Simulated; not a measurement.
## Quasi-harmonic thermodynamics of Ce (Fm-3m)

Wanted: α(T), C_P(T) and B(T) of Ce in the quasi-harmonic approximation.

Method: DFT PBEsol, scalar-relativistic, plane waves, PAW, in the first sound run; inputs show where later runs differ.

## (1) The structure

Symmetry: Fm-3m, No. 225, cubic system. Conventional cell: a = 5.161 Å, b = 5.161 Å, c = 5.161 Å, α = 90.00°, β = 90.00°, γ = 90.00°. Nearest to Ce lie 12 Ce at 3.65 Å.

## (2) A first coarse run

A cheap single point shows whether the cell is a metal or an insulator and how far it is from rest; that sets the k-mesh and the occupations of what follows.

input.yaml reads:

```yaml
crystal:
  lattice:
    - [0.0, 2.5806, 2.5806]
    - [2.5806, 0.0, 2.5806]
    - [2.5806, 2.5806, 0.0]
  atoms:
    - { symbol: Ce, position: [0.0, 0.0, 0.0] }
kpoints:
  mp_grid: { grid: [6, 6, 6] }
hamiltonian:
  xc: pbesol
scf:
  occupations: { method: gaussian, width: 0.1 }
  lower_state_search: "off"
output:
  forces: true
  stress: true
  eigenvalues: true
```

On the command line:

```console
$ dft run input.yaml --threads 8 --pin off --max-ram 16384MiB --backend cpu --events-out ev --progress --plain --runs-dir out
```

Numbers of over 12 decimals in the logs are rounded to 6 here.

Output:

```text
band count auto-derived: 16 (N_el = 12.0; filled up to band 6; 10 by the electrons, moments and atoms)
Engine: dft, aarch64-unknown-linux-gnu
Pseudopotentials: kind: paw
Pseudopotential: Ce, paw, valence charge 12, recommended cutoff 420 eV (normal), Ce.paw
Functional definition: PBEsol
  exchange = pbesol_x
  correlation = pbesol_c
Crystal: 1 atoms, lattice volume = 34.371 Å³
Basis set: ecut = 420 eV, 645 PW (Γ), exchange–correlation on 50×50×50 points (8 copies of the dense FFT grid, shifted against one another)
Bands: 16, of which v1, the nominal top of the filled ones, is band 6 counted from 1 (5 counted from 0)
Symmetry: 48 space group operations
Space group: Fm-3m (ITA 225), of the structure as read, at distance tolerance 3.3e-5 Å
k-points: 16 of 216
Non-local potential: Ce, projectors of the file, l = 0: 3, l = 1: 2, l = 2: 2, l = 3: 3
PAW form: soft (Blöchl's): semilocal exchange-correlation on the pseudo side does not see the compensation charge
PAW frozen core: Ce, regenerated for the run's functional, and the local potential with it (the file was generated under x = pbe(κ = 0.804, μ = 0.219515), c = pbe(β = 0.066725))
PAW one-centre angular grid: Ce, 590 points (default); XC on 64 Gauss nodes
Initial density: superposition of atomic densities (neutral atoms: chi_scale 0, normalization atom), corrected by the library's trained network
Initial wavefunctions: pseudopotential atomic-orbital guess
Functional: x = pbesol(κ = 0.804, μ = 0.123457), c = pbesol(β = 0.046)
SCF iter   1: F=—  HF=-6484.512773 eV  |F-HF|=—  |Δ(HF+E_count)|=         —  Δρ=8.98e-3  dr2=1.96e-2  ethr=1.77e-3  ⟨swp⟩=5.2  Hψ=1363  notcnv=0
preconditioner: auto → none  [metal: Δε(μ)=0.036 eV  Ē_g=12.083 eV  σ=0.100 eV  W_gap=0.20  n_scr=8 (ndim 8)  ℏωp=20.0 eV  f_vac=0.004  D(μ)=3.11/eV (n_scr^D=50)  sad-step TF]
SCF iter   2: F=—  HF=-6484.514289 eV  |F-HF|=—  |Δ(HF+E_count)|=   1.52e-3  Δρ=5.26e-3  dr2=7.11e-3  ethr=1.64e-4  ⟨swp⟩=1.0  Hψ=384  notcnv=0
SCF iter   3: F=—  HF=-6484.514826 eV  |F-HF|=—  |Δ(HF+E_count)|=   5.36e-4  Δρ=6.02e-4  dr2=1.31e-4  ethr=5.92e-5  ⟨swp⟩=2.1  Hψ=321  notcnv=0
SCF iter   4: F=—  HF=-6484.514793 eV  |F-HF|=—  |Δ(HF+E_count)|=   3.29e-5  Δρ=3.68e-5  dr2=3.20e-7  ethr=1.09e-6  ⟨swp⟩=1.8  Hψ=258  notcnv=0
SCF iter   5: F=—  HF=-6484.514798 eV  |F-HF|=—  |Δ(HF+E_count)|=   5.42e-6  Δρ=2.03e-5  dr2=1.23e-7  ethr=2.66e-9  ⟨swp⟩=2.1  Hψ=327  notcnv=0
SCF iter   6: F=-6484.514798 eV  HF=-6484.514798 eV  |F-HF|=1.61e-10  |Δ(HF+E_count)|=   1.12e-8  Δρ=3.31e-6  dr2=1.61e-9  ethr=8.33e-10  ⟨swp⟩=7.8  Hψ=1132  notcnv=0
SCF 1 converged in 6 iterations: F = -6484.514798 eV  dr2 = 1.61e-9
  greatest PAW one-centre occupation: 0.981 electrons in one spin orbital (limit 2), on the Ce atom at site 0 (counted from 0), in its partial waves of l = 0
SCF converged after 6 iterations
Free energy (F): -6484.514798 eV
Harris-Foulkes:  -6484.514798 eV  (|F-HF|=1.61e-10)
Internal energy: -6484.498054 eV  (E = F + TS)
E sigma→0 (E₀):  -6484.506426 eV
Entropy (-TS):   -0.016744 eV (-16.744 meV/atom)
Fermi energy:    12.009266 eV
--- Per-component energies (eV) ---
  E_band       = -31.222596
  E_kinetic    = 368.056446
  E_local      = -418.244285  (includes V_loc(G=0)·N_el)
  E_nonlocal   = -38.535735
  E_hartree    = 134.552200
  E_xc         = -219.846251
  E_vxc        = -244.736107  (∫ρ·V_xc dr)
  E_paw        = -5389.706189  (= ΣΔE_a)
  E_vpaw       = 33.132269  (= ΣTr[D̂ρ^β])
  E_aug_tail   = 0.000000  (compensation charges beyond the density's cutoff)
  E_ewald      = -921.000536
  E_core_change = 0.226296  (= ΣΔE_core)
  E_smearing   = -0.016744  (= −TS)
  E_closure    = 0.000000  (closes the sum)
  Σ components = -6484.514798   (vs F -6484.514798, Δ=0.00e0)
--- Forces (eV/Å), atoms counted from 1 ---
  atom   1  Ce     0.00000000     0.00000000     0.00000000
  max |Σ_I F_I| component: 3.60e-32 eV/Å
--- Stress (GPa, compression-positive) ---
       -8.875936      -0.000000       0.000000
        0.000000      -8.875936      -0.000000
       -0.000000       0.000000      -8.875936
  P = ⅓ Tr σ = -8.8759 GPa (-88.759 kbar)
--- Band table (eV; the first three rows and the last of 16) ---
  k-point 0: bands = [... 2 lower, -4.6229, -4.6229, 8.7573, 11.9831, 12.2959, 12.2959, 12.2959, 12.7485, ... 6 higher]
  k-point 1: bands = [... 2 lower, -4.6698, -4.6698, 9.5368, 11.8808, 12.2398, 12.3323, 12.3323, 12.5599, ... 6 higher]
  k-point 2: bands = [... 2 lower, -4.7616, -4.7616, 10.3586, 12.0909, 12.2796, 12.3628, 12.3628, 12.5064, ... 6 higher]
  k-point 15: bands = [... 2 lower, -5.3556, -5.1585, 10.8419, 11.5138, 12.2856, 12.3074, 12.4282, 12.4453, ... 6 higher]
```

Run time: 0.36 s. Hardware: 8 threads of Arm Neoverse V2, shared host; peak memory 0.29 GiB; 0.98 s of CPU time.

This run has no spin polarisation, although Ce can carry a moment.

This step gave:

| Item | Value |
| --- | --- |
| pressure | -8.876 GPa |
| volume per atom | 34.37 Å³/atom |
| gap on the k-mesh | 0 eV |

The start is under -8.9 GPa at this level and looks like a metal on this mesh.

## (3) A loose first relaxation

The start is far from rest, so a relaxation with loose thresholds first brings it near the minimum.

input.yaml: that of step 2 with these lines changed.

```diff
@@ -18 +18,6 @@
   eigenvalues: true
+relax:
+  adjacent_minimum: "off"
+  f_tol: 0.05
+  max_steps: 80
+  cell: { stress_tol: 0.5 }
```

Output:

```text
[...]
Crystal: 1 atoms, lattice volume = 34.371 Å³
Basis set: ecut = 420 eV, 645 PW (Γ), exchange–correlation on 50×50×50 points (8 copies of the dense FFT grid, shifted against one another)
Bands: 16, of which v1, the nominal top of the filled ones, is band 6 counted from 1 (5 counted from 0)
Symmetry: 48 space group operations
[...]
k-points: 16 of 216
[...]
SCF iter   1: F=—  HF=-6484.512773 eV  |F-HF|=—  |Δ(HF+E_count)|=         —  Δρ=8.98e-3  dr2=1.96e-2  ethr=1.77e-3  ⟨swp⟩=5.2  Hψ=1363  notcnv=0
[...]
SCF iter   6: F=-6484.514798 eV  HF=-6484.514798 eV  |F-HF|=1.61e-10  |Δ(HF+E_count)|=   1.12e-8  Δρ=3.31e-6  dr2=1.61e-9  ethr=8.33e-10  ⟨swp⟩=7.8  Hψ=1132  notcnv=0
SCF 1 converged in 6 iterations: F = -6484.514798 eV  dr2 = 1.61e-9
[...]
relax step   1: F+E_penalty+E_count = -6484.51479802 eV  Δ(F+E_penalty+E_count) = +0.000e0 eV  max|allowed force component| = 0.000e0 eV/Å  Δτ_max = 0.0000 Å  P = -8.876 GPa  Ω = 34.371 Å³  (6 SCF iters, dr2 threshold 1.00e-7 eV, accepted)
Crystal: 1 atoms, lattice volume = 29.585 Å³
Basis set: ecut = 420 eV, 561 PW (Γ), exchange–correlation on 50×50×50 points (8 copies of the dense FFT grid, shifted against one another)
[...]
SCF iter   1: F=—  HF=-6484.823468 eV  |F-HF|=—  |Δ(HF+E_count)|=         —  Δρ=4.09e-2  dr2=5.04e-1  ethr=3.10e-3  ⟨swp⟩=4.4  Hψ=1347  notcnv=0
[...]
SCF iter   7: F=-6484.754329 eV  HF=-6484.754329 eV  |F-HF|=8.73e-11  |Δ(HF+E_count)|=   1.79e-8  Δρ=1.27e-6  dr2=2.40e-10  ethr=8.33e-10  ⟨swp⟩=8.9  Hψ=1211  notcnv=0
SCF 2 converged in 7 iterations: F = -6484.754329 eV  dr2 = 2.40e-10
relax step   2: F+E_penalty+E_count = -6484.75432915 eV  Δ(F+E_penalty+E_count) = -2.395e-1 eV  max|allowed force component| = 0.000e0 eV/Å  Δτ_max = 0.0000 Å  P = -6.809 GPa  Ω = 29.585 Å³  energy of the carried Pulay correction = +3.279e-4 eV  (7 SCF iters, dr2 threshold 1.00e-7 eV, accepted)
Crystal: 1 atoms, lattice volume = 25.266 Å³
Basis set: ecut = 420 eV, 531 PW (Γ), exchange–correlation on 50×50×50 points (8 copies of the dense FFT grid, shifted against one another)
iter 1 solved again at ethr=3.09e-3 eV; its pass at ethr=3.10e-3 eV (dr2=3.71e-1 eV) is discarded
[...]
SCF iter   6: F=-6484.887370 eV  HF=-6484.887370 eV  |F-HF|=1.55e-9  |Δ(HF+E_count)|=   1.68e-8  Δρ=4.11e-6  dr2=2.11e-9  ethr=8.33e-10  ⟨swp⟩=6.0  Hψ=1156  notcnv=0
SCF 3 converged in 6 iterations: F = -6484.887370 eV  dr2 = 2.11e-9
relax step   3: F+E_penalty+E_count = -6484.88736957 eV  Δ(F+E_penalty+E_count) = -1.330e-1 eV  max|allowed force component| = 0.000e0 eV/Å  Δτ_max = 0.0000 Å  P = -2.405 GPa  Ω = 25.266 Å³  energy of the carried Pulay correction = +6.693e-4 eV  (6 SCF iters, dr2 threshold 1.00e-7 eV, accepted)
[...]
relax step   4: F+E_penalty+E_count = -6484.89471027 eV  Δ(F+E_penalty+E_count) = -7.341e-3 eV  max|allowed force component| = 0.000e0 eV/Å  Δτ_max = 0.0000 Å  P = +1.501 GPa  Ω = 23.405 Å³  energy of the carried Pulay correction = +8.321e-4 eV  (6 SCF iters, dr2 threshold 1.00e-7 eV, accepted)
[...]
relax step   5: F+E_penalty+E_count = -6484.89739164 eV  Δ(F+E_penalty+E_count) = -2.681e-3 eV  max|allowed force component| = 0.000e0 eV/Å  Δτ_max = 0.0000 Å  P = -0.164 GPa  Ω = 24.086 Å³  energy of the carried Pulay correction = +7.713e-4 eV  (6 SCF iters, dr2 threshold 1.00e-7 eV, accepted)
Basis set: ecut = 420 eV, 459 PW (Γ), exchange–correlation on 48×48×48 points (8 copies of the dense FFT grid, shifted against one another)
[...]
SCF iter   6: F=-6484.896863 eV  HF=-6484.896863 eV  |F-HF|=1.82e-12  |Δ(HF+E_count)|=  1.82e-12  Δρ=2.76e-8  dr2=4.36e-14  ethr=1.00e-12  ⟨swp⟩=2.2  Hψ=674  notcnv=0
SCF 6 converged in 6 iterations: F = -6484.896863 eV  dr2 = 4.36e-14
relax step   6: F+E_penalty+E_count = -6484.89686340 eV  Δ(F+E_penalty+E_count) = +5.282e-4 eV  max|allowed force component| = 0.000e0 eV/Å  Δτ_max = 0.0000 Å  P = -0.166 GPa  Ω = 24.086 Å³  stress off target by 1.66e-1 GPa  SCF on the basis re-selected at this cell (its energy is not comparable with the rows above)  (6 SCF iters)
basis re-selected at this cell: Δ(F+E_penalty+E_count) = +5.282e-4 eV, ΔP = -0.002 GPa vs the last step (what re-selecting the basis moved, of the pressure what is left beyond the Pulay correction that the steps carried, after the strain that the cell walked since its last selection, with what the two solves' SCF thresholds leave and, on support functions, any second-order correction that the steps lacked; it is no measure of the basis error at this ecutwfc). The dense FFT grid was sized anew with the basis: this SCF ran on 24×24×24 points, the steps before it on 25×25×25, so part of this shift can come from that change (see relax.cell in the input reference). [rest of the remark cut]
SCF converged after 6 iterations
Free energy (F): -6484.896863 eV
[...]
Internal energy: -6484.889405 eV  (E = F + TS)
E sigma→0 (E₀):  -6484.893134 eV
Entropy (-TS):   -0.007458 eV (-7.458 meV/atom)
Fermi energy:    18.012404 eV
[...]
--- Stress (GPa, compression-positive) ---
       -0.166314      -0.000000      -0.000000
       -0.000000      -0.166314      -0.000000
       -0.000000      -0.000000      -0.166314
  P = ⅓ Tr σ = -0.1663 GPa (-1.663 kbar)
--- Band table (eV; the first three rows and the last of 16) ---
  k-point 0: bands = [... 2 lower, 2.4455, 2.4455, 15.3919, 17.6968, 18.4051, 18.4051, 18.4051, 19.2848, ... 6 higher]
  k-point 1: bands = [... 2 lower, 2.3247, 2.3247, 16.3742, 17.5877, 18.2771, 18.4537, 18.4537, 18.8193, ... 6 higher]
  k-point 2: bands = [... 2 lower, 2.0950, 2.0950, 16.0587, 17.9537, 18.5192, 18.5192, 18.7001, 18.7290, ... 6 higher]
  k-point 15: bands = [... 2 lower, 0.5288, 1.0158, 16.0171, 16.9154, 18.4218, 18.4271, 18.7658, 18.7794, ... 6 higher]
--- Relaxed structure (5 steps of the walk, 5 accepted, 1 SCFs on fresh bases) ---
  F+E_penalty+E_count = -6484.89686340 eV   max|allowed force component| = 0.000e0 eV/Å   (the final SCF, on the basis selected at the relaxed cell)
  cell:  # Å, volume = 24.0864 Å³
    - [0, 2.292173, 2.292173]
    - [2.292173, 0, 2.292173]
    - [2.292173, 2.292173, 0]
  atoms:
    - { symbol: Ce, position: [0.0, 0.0, 0.0] }
```

It took 1.1 s on 8 threads; peak memory 0.31 GiB.

Step by step:

| step | energy less that of the first step (eV) | largest force component (eV/Å) | pressure (GPa) | volume (Å³) |
| --- | --- | --- | --- | --- |
| 1 | 0.0000 | 0.0000 | -8.88 | 34.37 |
| 2 | -0.2395 | 0.0000 | -6.81 | 29.59 |
| 3 | -0.3726 | 0.0000 | -2.41 | 25.27 |
| 4 | -0.3799 | 0.0000 | 1.50 | 23.40 |
| 5 | -0.3826 | 0.0000 | -0.16 | 24.09 |
| 6* | -0.3821 | 0.0000 | -0.17 | 24.09 |

Relaxation steps marked * repeat the geometry before them on a plane-wave basis chosen anew for their cell, so energy and pressure can jump there.

| conventional cell, symmetrised | before | after | change |
| --- | --- | --- | --- |
| a (Å) | 5.161 | 4.584 | -11.2 % |
| b (Å) | 5.161 | 4.584 | -11.2 % |
| c (Å) | 5.161 | 4.584 | -11.2 % |
| volume (Å³/atom) | 34.37 | 24.09 | -29.9 % |

Final coordinates:

```xyz
1
Lattice="0.0000 2.2922 2.2922 2.2922 0.0000 2.2922 2.2922 2.2922 0.0000" Properties=species:S:1:pos:R:3 pbc="T T T"
Ce    0.0000    0.0000    0.0000
```

This step gave:

```
pressure        : -0.1663 GPa
volume per atom : 24.09 Å³/atom
```

The relaxation ends with a pressure of -0.17 GPa.

## (4) Finding the static equilibrium

The vibrations must be taken about the equilibrium of this functional, not about the starting cell, so the structure is relaxed.

input.yaml reads:

```yaml
crystal:
  lattice:
    - [0.0, 2.2921728601, 2.2921728601]
    - [2.2921728601, 0.0, 2.2921728601]
    - [2.2921728601, 2.2921728601, 0.0]
  atoms:
    - { symbol: Ce, position: [0.0, 0.0, 0.0] }
kpoints:
  mp_grid: { grid: [16, 16, 16] }
hamiltonian:
  xc: pbesol
scf:
  occupations: { method: gaussian, width: 0.1 }
  lower_state_search: "off"
output:
  forces: true
  stress: true
  eigenvalues: true
  write_density: true
  write_potential: true
  elf: true
  volumetric_format: npy
relax:
  adjacent_minimum: "off"
  f_tol: 0.005
  max_steps: 80
  cell: { stress_tol: 0.05 }
```

Output:

```text
[...]
Crystal: 1 atoms, lattice volume = 24.086 Å³
Basis set: ecut = 420 eV, 459 PW (Γ), exchange–correlation on 48×48×48 points (8 copies of the dense FFT grid, shifted against one another)
Bands: 16, of which v1, the nominal top of the filled ones, is band 6 counted from 1 (5 counted from 0)
Symmetry: 48 space group operations
[...]
k-points: 145 of 4096
[...]
SCF iter   1: F=—  HF=-6484.853799 eV  |F-HF|=—  |Δ(HF+E_count)|=         —  Δρ=1.26e-2  dr2=2.90e-2  ethr=1.77e-3  ⟨swp⟩=5.8  Hψ=13613  notcnv=0
[...]
SCF iter   6: F=-6484.852582 eV  HF=-6484.852582 eV  |F-HF|=4.85e-10  |Δ(HF+E_count)|=   8.74e-9  Δρ=1.42e-6  dr2=5.83e-10  ethr=8.33e-10  ⟨swp⟩=12.2  Hψ=14710  notcnv=0
SCF 1 converged in 6 iterations: F = -6484.852582 eV  dr2 = 5.83e-10
[...]
relax step   1: F+E_penalty+E_count = -6484.85258249 eV  Δ(F+E_penalty+E_count) = +0.000e0 eV  max|allowed force component| = 0.000e0 eV/Å  Δτ_max = 0.0000 Å  P = -0.075 GPa  Ω = 24.086 Å³  (6 SCF iters, dr2 threshold 1.00e-7 eV, accepted)
Crystal: 1 atoms, lattice volume = 24.048 Å³
[...]
SCF iter   6: F=-6484.852597 eV  HF=-6484.852597 eV  |F-HF|=9.09e-13  |Δ(HF+E_count)|=  3.64e-12  Δρ=3.17e-8  dr2=9.84e-14  ethr=1.00e-12  ⟨swp⟩=5.1  Hψ=8594  notcnv=0
SCF 2 converged in 6 iterations: F = -6484.852597 eV  dr2 = 9.84e-14
relax step   2: F+E_penalty+E_count = -6484.85259686 eV  Δ(F+E_penalty+E_count) = -1.437e-5 eV  max|allowed force component| = 0.000e0 eV/Å  Δτ_max = 0.0000 Å  P = +0.003 GPa  Ω = 24.048 Å³  energy of the carried Pulay correction = +5.669e-6 eV  (6 SCF iters, accepted)
[...]
SCF iter   7: F=-6484.852590 eV  HF=-6484.852590 eV  |F-HF|=3.64e-12  |Δ(HF+E_count)|=    0.00e0  Δρ=2.05e-10  dr2=3.26e-18  ethr=1.00e-12  ⟨swp⟩=3.0  Hψ=6579  notcnv=0
SCF 3 converged in 7 iterations: F = -6484.852590 eV  dr2 = 3.26e-18
relax step   3: F+E_penalty+E_count = -6484.85259020 eV  Δ(F+E_penalty+E_count) = +6.667e-6 eV  max|allowed force component| = 0.000e0 eV/Å  Δτ_max = 0.0000 Å  P = +0.003 GPa  Ω = 24.048 Å³  stress off target by 3.07e-3 GPa  SCF on the basis re-selected at this cell (its energy is not comparable with the rows above)  (7 SCF iters)
[...]
SCF converged after 7 iterations
Free energy (F): -6484.852590 eV
[...]
Internal energy: -6484.840962 eV  (E = F + TS)
E sigma→0 (E₀):  -6484.846776 eV
Entropy (-TS):   -0.011628 eV (-11.628 meV/atom)
Fermi energy:    18.083360 eV
[...]
--- Stress (GPa, compression-positive) ---
        0.003066       0.000000      -0.000000
        0.000000       0.003066       0.000000
       -0.000000       0.000000       0.003066
  P = ⅓ Tr σ = 0.0031 GPa (0.031 kbar)
--- Band table (eV; the first three rows and the last of 145) ---
  k-point 0: bands = [... 2 lower, 2.5016, 2.5016, 15.4324, 17.7576, 18.4749, 18.4749, 18.4749, 19.3609, ... 6 higher]
  k-point 1: bands = [... 2 lower, 2.4828, 2.4828, 15.6379, 17.6904, 18.4553, 18.4815, 18.4815, 19.1929, ... 6 higher]
  k-point 2: bands = [... 2 lower, 2.4299, 2.4299, 16.1343, 17.5796, 18.3987, 18.5016, 18.5016, 18.9892, ... 6 higher]
  k-point 144: bands = [... 2 lower, 0.0434, 1.0249, 16.7174, 18.0607, 18.0607, 18.2544, 18.8488, 18.8488, ... 6 higher]
--- Relaxed structure (2 steps of the walk, 2 accepted, 1 SCFs on fresh bases) ---
[...]
cell:  # Å, volume = 24.0481 Å³
    - [0, 2.290957, 2.290957]
    - [2.290957, 0, 2.290957]
    - [2.290957, 2.290957, 0.0]
  atoms:
    - { symbol: Ce, position: [0.0, 0.0, 0.0] }
```

The job ended after 1.9 s (8 threads; peak memory 0.38 GiB).

Little changed from the start: no atom moved by 0.005 Å and no cell edge by 0.1 %.

This step gave:

```
pressure        : 0.003066 GPa
volume per atom : 24.05 Å³/atom
```

ELF in the ac plane of the conventional cell at fractional y = 0.000, with atoms of Ce within 0.2 Å of it. It is the smooth field of the valence electrons, not physical close to the nuclei.

Ten even steps from '_' (0.09) to '@' (0.85), each cell a mean:
```
::%%@@**::--++++==::--%%@@==
@@@@%%--..::----::..::**@@@@
%%##==..__..::::..____::**%%
--::..__..--****++::____::--
::......==%%@@@@@@**::__..::
==--..::##@@%%**@@@@++..::==
**==::--%%@@::__**@@**::--++
++==::--%%@@==::%%@@**::--++
--::..::**@@@@@@@@%%--..::--
::..____::**%%%%##==..__..::
**++::____::----::..__..--**
@@@@**::__..::::......==%%@@
**@@@@++..::====--..::##@@%%
__**@@**::--++**==::--%%@@::
```
Columns run along a (4.6 Å), rows up along c (4.6 Å), edges of the conventional cell, whose origin can differ from the input's. Atoms in or near the plane, at fractional coordinates: Ce at (0.00, 0.00), Ce at (0.50, 0.50).

Valence density in the ac plane of the conventional cell at fractional y = 0.000, with atoms of Ce within 0.2 Å of it. It is the smooth field of the valence electrons, not physical close to the nuclei.

Ten even steps from '0' (-2.9 e/Å³) to '9' (2.3 e/Å³), each cell a mean:
```
39966555556796
99765555556689
87665566655667
66656666665566
55566799876555
55567998986655
55568930896655
55567963996655
55566899976555
66556678766556
66655666665666
98765555556679
89866555556799
08966555556893
```
Columns run along a (4.6 Å), rows up along c (4.6 Å), edges of the conventional cell, whose origin can differ from the input's. Atoms in or near the plane, at fractional coordinates: Ce at (0.00, 0.00), Ce at (0.50, 0.50).

Electrostatic potential energy in the ac plane of the conventional cell at fractional y = 0.000, with atoms of Ce within 0.2 Å of it. With pseudopotentials it is smooth inside the atoms' cores, unlike the true potential.

Ten even steps from '_' (-49 eV) to '@' (20 eV), each cell a mean:
```
__..==##@@@@@@@@@@@@%%++::__
::--++%%@@@@@@@@@@@@@@##==::
++**%%@@@@@@@@@@@@@@@@%%##++
%%%%@@@@@@%%######%%@@@@@@%%
@@@@@@@@%%++==--==##%%@@@@@@
@@@@@@%%**--..__::==##@@@@@@
@@@@@@%%++::______--##@@@@@@
@@@@@@%%++::____..==##@@@@@@
@@@@@@@@##==::::--++%%@@@@@@
@@@@@@@@%%##++++**%%@@@@@@@@
####%%@@@@@@%%%%%%@@@@@@%%##
--==##%%@@@@@@@@@@@@@@%%++==
__::==##@@@@@@@@@@@@%%**--..
____--##@@@@@@@@@@@@%%++::__
```
Columns run along a (4.6 Å; values clipped at the 3rd and 97th percentile), rows up along c (4.6 Å), edges of the conventional cell, whose origin can differ from the input's. Atoms in or near the plane, at fractional coordinates: Ce at (0.00, 0.00), Ce at (0.50, 0.50).

(Part 1 of 5 ends here.)

[Logs are printed without paths, hosts, clocks, repeated set-up lines and the standing remarks that a program may print on its own settings, such as how far it seeks lower states.]

[Hosts, paths, dates, database ids (printed as entryN), source tags and the programs' standing remarks are cut or masked in the printed files.]

[A step with changed settings may run another functional than the one named; its input shows which.]

[Pressures of single members of a volume series are the stress at the run's cutoff; with an incomplete basis they can lie off −dE/dV of the same runs, and they are not shown converged.]
